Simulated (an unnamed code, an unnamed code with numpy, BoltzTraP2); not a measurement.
## LiC: |S| of electrons against n = N_ionised, fitted and tested on a withheld row

System: LiC, 2 Li and 2 C in the cell, space group Immm. Cell as run: a = 4.068, b = 4.068, c = 4.068 Å, angles 126.7, 107.2, 96.2°, 4 atoms. From the study “What limits the mobility in LiC”.

Method: DFT PBEsol, scalar-relativistic, plane waves, PAW (unnamed code). Settings shared by all rows: cutoff 420 eV. The relaxation-time mobilities include in-scattering, computed again from the inputs after a first pass without it. The continuum model cannot tell whether a carrier traps itself on a few atoms, as holes do in many halides and oxides. Two models stand side by side: the polaron model dresses the carrier and counts polar modes alone, while the relaxation-time model keeps the bare mass and adds acoustic and impurity scattering, so their mobilities need not agree. Hellwarth's formula also reads low where kT is well under the phonon energy, by about 3kT/2ħω. These are closed-form models on parabolic, isotropic bands, good for trends.

Parabolic valleys; elastic rates added, polar scattering with in-scattering (Rode's ladder).

The table, with one value held back:

```
n = N_ionised (cm⁻³)  |S| of electrons (μV/K)
            1.000e15                      984
            1.000e16                      787
            1.000e17                        ?
            1.000e18                      405
            1.000e19                      220
            1.000e20                       82
```

**Question.** Fit the rows given and predict the |S| of electrons at n = N_ionised = 1.000e17 cm⁻³.

**Law.** For a non-degenerate semiconductor the Seebeck coefficient moves by (k/e) ln 10 = 198 μV/K for each decade of carriers, a straight line in log10 n. Only rows with |S| over 200 μV/K (a picked bound, near the onset of degeneracy) and past any maximum of |S| are used. In symbols, S = c0 + c1 log10 n, with |S| of electrons in μV/K.

**Fit.** Least squares on 4 rows: the means are 17 for log10 n and 599 for the value; the sums about the means are Sxx = 10 and Sxy = -1910. So c1 = Sxy/Sxx = -191 and c0 = 599 − c1 × 17 = 3846.

```
n = N_ionised (cm⁻³)  log10 n  computed    fit  computed − fit
            1.000e15       15       984  981.0             3.0
            1.000e16       16       787  790.0            -3.0
            1.000e18       18       405  408.0            -3.0
            1.000e19       19       220  217.0             3.0
```

The slope is -191 μV/K a decade, 96 % of the non-degenerate 198.

**Prediction.** At n = N_ionised = 1.000e17 cm⁻³, log10 n = 17, so the law predicts 599.0 μV/K. The computed value is 593 μV/K, 6.0 below the prediction (1.0 % of it). The row lies between fitted rows, so this is an interpolation. The miss is 2 times the rms residual of the fit, 3.0.

Wall times in the study that this comes from, which may hold more runs than are used here (PBEsol, LiC, 4 atoms), all on 2 threads of Arm Neoverse V2, shared host:

| program | run | k-mesh | cutoff | dense mesh | runs | wall time |
| --- | --- | --- | --- | --- | --- | --- |
| unnamed code | SCF | 6×6×6 | 420 eV | – | 1 | 0.77 s |
| unnamed code | relaxation of atoms | 8×8×8 | 420 eV | – | 1 | 6.6 s |
| unnamed code | SCF, dense-mesh levels and bands, from a saved state | 8×8×8 | 420 eV | 12×12×12 | 1 | 4.8 s |
| unnamed code | SCF and states at listed k-points, from a saved state | 8×8×8 | 420 eV | – | 3 | 2 to 4.2 s each |
| BoltzTraP2 | BoltzTraP2 interpolation and integration | – | – | 12×12×12 | 1 | 4.3 s |
| unnamed code | relaxation of atoms and states at listed k-points | 6×6×6 | 420 eV | – | 8 | 2 to 3.4 s each |
| unnamed code | relaxation of atoms | 6×6×6 | 420 eV | – | 1 | 3.7 s |
| unnamed code | DFPT phonons | 8×8×8 | 420 eV | – | 1 | 59 s |

[Launcher and loader lines and one remark on files are left out of these logs.]

[Logs are printed without paths, hosts, clocks, repeated set-up lines and the standing remarks that a program may print on its own settings, such as how far it seeks lower states.]

[Hosts, paths, dates, database ids (printed as entryN), source tags and the programs' standing remarks are cut or masked in the printed files.]
